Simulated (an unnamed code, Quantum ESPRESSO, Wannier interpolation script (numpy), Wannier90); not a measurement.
# Spin Hall response of Pt, part 2 of 3

Aim: the intrinsic spin Hall conductivity of Pt and its change with filling.

Quantum ESPRESSO and Wannier90; PBE, plane waves, spinors with spin–orbit coupling; Wannier interpolation.

So far. Step 2 (SCF on spinors): The run, held to time reversal, converged; its Fermi energy lies at 23.65 eV on this program's zero.

## (7) Check of the interpolation

Level of this step: PBE plane-wave DFT on spinors with spin-orbit coupling, PseudoDojo norm-conserving fully relativistic potentials; Wannier interpolation (Wannier90).

Before any sum the model is held against the path.

w.win reads:

```
(the same file with)
geninterp = true
```

Started as:

```bash
$ OMP_NUM_THREADS=1 postw90.x w > geninterp.out
```

The log of the run:

```text
[excerpt: banners, tables of k-points and intermediate centres left out]
                                    SYSTEM
                                    ------
                              Lattice Vectors (Ang)
                    a_1     0.000000   1.960900   1.960900
                    a_2     1.960900   0.000000   1.960900
                    a_3     1.960900   1.960900   0.000000
                   Unit Cell Volume:      15.07983  (Ang^3)
                        Reciprocal-Space Vectors (Ang^-1)
                    b_1    -1.602118   1.602118   1.602118
                    b_2     1.602118  -1.602118   1.602118
                    b_3     1.602118   1.602118  -1.602118
 *----------------------------------------------------------------------------*
 |   Site       Fractional Coordinate          Cartesian Coordinate (Ang)     |
 +----------------------------------------------------------------------------+
 | pt   1   0.00000   0.00000   0.00000   |    0.00000   0.00000   0.00000    |
 *----------------------------------------------------------------------------*
 *-------------------------------- POSTW90 -----------------------------------*
 |  Number of Wannier Functions               :                18             |
 |  Number of electrons per state             :                 1             |
 |  Scissor shift applied to conduction bands :             0.000             |
 |  Number of valence bands                   :       not defined             |
 |  Fermi energy (eV)                         :             0.000             |
 |  Output verbosity (1=low, 5=high)          :                 1             |
 |  Timing Level (1=low, 5=high)              :                 1             |
 |  Optimisation (0=memory, 3=speed)          :                 3             |
[... cut ...]
 |  Global interpolation k-points defined     :                 F             |
 *----------------------------------------------------------------------------*
 *----------------------------------------------------------------------------*
 *------------------------Generic Band Interpolation--------------------------*
 |  Compute Properties at given k-points      :                 T             |
 |  Calculate band gradients                  :                 F             |
 |  Write data into a single file             :                 T             |
 *----------------------------------------------------------------------------*
 *---------------------------------- K-MESH ----------------------------------*
 +----------------------------------------------------------------------------+
 |                    Distance to Nearest-Neighbour Shells                    |
 |                    ------------------------------------                    |
 |          Shell             Distance (Ang^-1)          Multiplicity         |
 |          -----             -----------------          ------------         |
 +----------------------------------------------------------------------------+
 | The b-vectors are chosen automatically                                     |
 | The following shells are used:                       1                     |
 +----------------------------------------------------------------------------+
 |                        Shell   # Nearest-Neighbours                        |
 |                        -----   --------------------                        |
 |                          1               8                                 |
 +----------------------------------------------------------------------------+
 | Completeness relation is fully satisfied [Eq. (B1), PRB 56, 12847 (1997)]  |
 +----------------------------------------------------------------------------+
 |                  b_k Vectors (Ang^-1) and Weights (Ang^2)                  |
 |                  ----------------------------------------                  |
 |            No.         b_k(x)      b_k(y)      b_k(z)        w_b           |
 |            ---        --------------------------------     --------        |
 +----------------------------------------------------------------------------+
 |                           b_k Directions (Ang^-1)                          |
 |                           -----------------------                          |
 |            No.           x           y           z                         |
 |            ---        --------------------------------                     |
 +----------------------------------------------------------------------------+
 Reading restart information from file w.chk :
 written on   at 19:38:25 ... done
 *---------------------------------------------------------------------------*
 |                      Generic Band Interpolation routines                  |
 *---------------------------------------------------------------------------*
 |                                All done.                                  |
 *---------------------------------------------------------------------------*
 All done: postw90 exiting
```

Wannier model against the run's bands. Electronic bands along the path, in eV, zero at the Fermi level; # counts the bands kept:

```
  point     #5     #6     #7     #8     #9    #10    #11    #12
      Γ  -4.29  -4.29  -3.31  -3.31  -1.49  -1.49  -1.49  -1.49
halfway  -3.52  -3.52  -2.03  -2.03  -1.95  -1.95  -0.71  -0.71
      X  -0.21  -0.21   0.11   0.11   1.07   1.07   1.48   1.48
halfway  -1.42  -1.42  -0.51  -0.51   0.50   0.50   3.86   3.86
      U  -3.04  -3.04  -1.37  -1.37  -0.07  -0.07   5.72   5.72
halfway  -4.42  -4.42  -1.94  -1.94   0.04   0.04   5.84   5.84
      K  -3.04  -3.04  -1.37  -1.37  -0.07  -0.07   5.72   5.72
halfway  -4.04  -4.04  -2.57  -2.57  -2.29  -2.29   0.16   0.16
      Γ  -4.29  -4.29  -3.31  -3.31  -1.49  -1.49  -1.49  -1.49
halfway  -4.12  -4.12  -2.93  -2.93  -1.65  -1.65  -1.06  -1.06
      L  -3.46  -3.46  -0.67  -0.67  -0.28  -0.28   0.37   0.37
```

The same for DFT:

| point | #5 | #6 | #7 | #8 | #9 | #10 | #11 | #12 |
| --- | --- | --- | --- | --- | --- | --- | --- | --- |
| Γ | -4.29 | -4.29 | -3.31 | -3.31 | -1.49 | -1.49 | -1.49 | -1.49 |
| X | -0.21 | -0.21 | 0.11 | 0.11 | 1.07 | 1.07 | 1.48 | 1.48 |
| U | -3.03 | -3.03 | -1.37 | -1.37 | -0.07 | -0.07 | 5.60 | 5.60 |
| K | -3.03 | -3.03 | -1.37 | -1.37 | -0.07 | -0.07 | 5.60 | 5.60 |
| Γ | -4.29 | -4.29 | -3.31 | -3.31 | -1.49 | -1.49 | -1.49 | -1.49 |
| L | -3.46 | -3.46 | -0.67 | -0.67 | -0.28 | -0.28 | 0.37 | 0.37 |

Numbers from this step:

```
miss along the path near the Fermi energy, r.m.s.  : 0.0055 eV
miss along the path near the Fermi energy, largest : 0.0244 eV
```

## (8) Berry-phase sums

Now the model is summed over the zone. Several meshes show the convergence; the finer ones use the symmetry of the state to skip equivalent points.

A script takes Wannier90's subspace and gauge as they are, with no iterations of its own, and reads the exact spin matrices. Pairs of states closer than 0.02 eV are damped in the spin and orbital sums (the key broadening serves the optics alone). Meshes are rounded to multiples of the Wannier mesh, and the results are averaged over the point group, which imposes its zeros and equalities. The key l_leaves_out drops the listed p shells from the orbital operator. 

berry.in reads:

```
seed = w
model = wannier90
reduce_mesh = true
fermi_energy = 23.64831
temperature = 300
threads = 4
electrons = 10
meshes = 42 42 42  90 90 90  138 138 138
outer_window = 13.17 64.78
frozen_window = 13.17 26.65
l_leaves_out = 2  # p shells of the metals
broadening = 0.2
```

Started as:

```bash
$ python berry.py berry.in
```

The log of the run:

```text
Wannier interpolation of Berry-phase quantities

 bands 38, functions 18, k-points 216 (6 6 6), neighbours 8
 states in the outer window: 32 to 36; frozen: 10 to 12
 subspace: Omega_I = 14.1008 A^2 [...]; least singular value of the projections 1.25e-01; [...]; share on the trial orbitals 0.9939
 total spread 24.2687 A^2
   n      centre (A)                     spread (A^2)
   1    0.0000    0.0000    0.0000     1.8538
   2    0.0000    0.0000    0.0000     1.8538
   3    0.0000    0.0000    0.0000     2.0572
   4    0.0000    0.0000    0.0000     2.0572
   5    0.0000    0.0000    0.0000     2.0573
   6    0.0000    0.0000    0.0000     2.0573
[...]
sums are averaged over 96 operations of the point group (48 with time reversal)
 Fermi level of the model for 10 electrons at 300 K: 23.6713 eV (+23 meV from the typed one)
 model ready after 5 s

 anomalous Hall conductivity at the Fermi level (S/cm)
   mesh            T = 0: yz          zx          xy    |  T: yz          zx          xy       seconds   points summed
   42   42   42          0.0         0.0         0.0  |         0.0         0.0         0.0      12.4     74088
   90   90   90          0.0         0.0         0.0  |         0.0         0.0         0.0       5.5     25920
  138  138  138          0.0         0.0         0.0  |         0.0         0.0         0.0      12.4     78624
 mesh 42 42 42: spin Hall z:xy x:yz y:zx    2163.1    2163.1    2163.1; orbital    1542.3    1542.3    1542.3; Nernst   0.000   0.000   0.000
 mesh 90 90 90: spin Hall z:xy x:yz y:zx    2162.5    2162.5    2162.5; orbital    1541.4    1541.4    1541.4; Nernst   0.000   0.000   0.000
 mesh 138 138 138: spin Hall z:xy x:yz y:zx    2163.0    2163.0    2163.0; orbital    1541.9    1541.9    1541.9; Nernst   0.000   0.000   0.000
 largest part removed by the averaging on the shifted mesh 42 42 42 (noise of model and mesh): ahc 0, shc 1, ohc 1

 at the Fermi level, T = 300 K: states below 10.000, density of states 1.742 /eV a cell
[...]
plasma energies xx yy zz (eV):    7.524    7.524    7.524
[...]
spin Hall conductivity ((hbar/e) S/cm); rows current, columns field
   x         0.0        0.0        0.0
             0.0        0.0     2163.0
             0.0    -2163.0        0.0
   y         0.0        0.0    -2163.0
             0.0        0.0        0.0
          2163.0        0.0        0.0
   z         0.0     2163.0        0.0
         -2163.0        0.0        0.0
             0.0        0.0        0.0
 orbital (atom-centred) Hall conductivity ((hbar/e) S/cm); rows current, columns field
   x         0.0        0.0        0.0
             0.0        0.0     1541.9
             0.0    -1541.9        0.0
   y         0.0        0.0    -1541.9
             0.0        0.0        0.0
          1541.9        0.0        0.0
   z         0.0     1541.9        0.0
         -1541.9        0.0        0.0
             0.0        0.0        0.0
[...]
done after 36 s
```

Elapsed: 36 s, on 4 threads; peak memory 0.26 GiB; 2.2 min of CPU time.

Counting electrons on the dense mesh moves the Fermi energy by +23 meV from the typed one; the mesh and smearing of the self-consistent run and the miss of the model all enter. All sums of the script use the moved value.

The model follows the run's bands within 1.5 eV of the Fermi energy to 5.5 meV r.m.s. and 24 meV at worst, inside the 50 and 400 meV that were set as limits.

On the meshes from coarse to fine the spin Hall component z:xy at 300 K reads 2163, 2162 and 2163 (hbar/e) S/cm. The last step changes it by under 1 %, so at the Fermi energy the sum has settled for this model.

T = 300 K, mesh [138, 138, 138]. Table of spin Hall conductivity, z:xy = x:yz = y:zx by shift of the Fermi energy, zero at the neutral filling:

shift of the Fermi energy (eV), spin Hall conductivity, z:xy = x:yz = y:zx ((hbar/e) S/cm) and a bar from the least value:
```
    -1.50       -423 
    -1.40       -230 ##
    -1.30       -107 ####
    -1.20          6 #####
    -1.10        125 ######
    -1.00        250 ########
    -0.90        356 #########
    -0.80        463 ##########
    -0.65        658 ############
    -0.55        797 ##############
    -0.45        939 ################
    -0.35       1115 ##################
    -0.25       1408 #####################
    -0.15       1780 #########################
    -0.05       2082 #############################
     0.00       2163 ##############################
     0.05       2187 ##############################
     0.15       2135 #############################
     0.25       2018 ############################
     0.35       1866 ##########################
     0.45       1696 ########################
     0.55       1528 ######################
     0.65       1368 #####################
     0.80       1149 ##################
     0.90        990 ################
     1.00        880 ###############
     1.10        797 ##############
     1.20        732 #############
     1.30        677 #############
     1.40        629 ############
     1.50        588 ############
```

The orbital current is built from atom-centred L of d and f shells and p of p-block atoms; its size, and at times its sign, hang on that choice and on the model.

T = 300 K, mesh [138, 138, 138]. The orbital Hall conductivity, z:xy = x:yz = y:zx by shift of the Fermi energy, zero at the neutral filling:

| shift of the Fermi energy (eV) | orbital Hall conductivity, z:xy = x:yz = y:zx ((hbar/e) S/cm) |
| --- | --- |
| -1.50 | 3893 |
| -1.35 | 3892 |
| -1.20 | 3857 |
| -1.05 | 3787 |
| -0.95 | 3712 |
| -0.80 | 3579 |
| -0.65 | 3418 |
| -0.50 | 3191 |
| -0.35 | 2860 |
| -0.20 | 2342 |
| -0.05 | 1724 |
| 0.00 | 1542 |
| 0.05 | 1402 |
| 0.20 | 1116 |
| 0.35 | 898 |
| 0.50 | 724 |
| 0.65 | 627 |
| 0.80 | 578 |
| 0.95 | 514 |
| 1.05 | 507 |
| 1.20 | 527 |
| 1.35 | 555 |
| 1.50 | 588 |

Lorentzian half width 0.2 eV; sound only where both levels lie in the frozen window. Table of interband conductivity, Re xx = Re yy = Re zz by photon energy:

```
photon energy (eV)  interband conductivity, Re xx = Re yy = Re zz (S/cm)
             0.000                                                  1924
             0.200                                                  2208
             0.400                                                  3399
             0.600                                                  6477
             0.800                                                  9521
             1.000                                                  9828
             1.200                                                  8975
             1.400                                                  8113
             1.600                                                  7336
             1.800                                                  6665
             2.000                                                  6096
             2.200                                                  5598
             2.400                                                  5262
             2.600                                                  5073
             2.800                                                  4934
             3.000                                                  4740
             3.200                                                  4564
             3.400                                                  4447
             3.600                                                  4334
             3.800                                                  4189
             4.000                                                  3958
             4.200                                                  3724
             4.400                                                  3562
             4.600                                                  3424
             4.800                                                  3284
             5.000                                                  3168
             5.200                                                  3104
             5.400                                                  3017
             5.600                                                  2918
             5.800                                                  2896
             6.000                                                  2953
```

(Part 2 of 3 ends here.)

[Logs and program files are shortened in this print: banners, set-up blocks, solver, clock and traceback lines can be left out without a mark of their own.]

[Logs are printed without paths, hosts, clocks, repeated set-up lines and the standing remarks that a program may print on its own settings, such as how far it seeks lower states.]

[Hosts, paths, dates, database ids (printed as entryN), source tags and the programs' standing remarks are cut or masked in the printed files.]

[Where a cell is said to come from a database of computed structures, the database is the Materials Project.]

[Lattice constants of own cells that a recipe calls measured were typed without a cited source.]

[This study's Quantum ESPRESSO runs used version 7.5.]
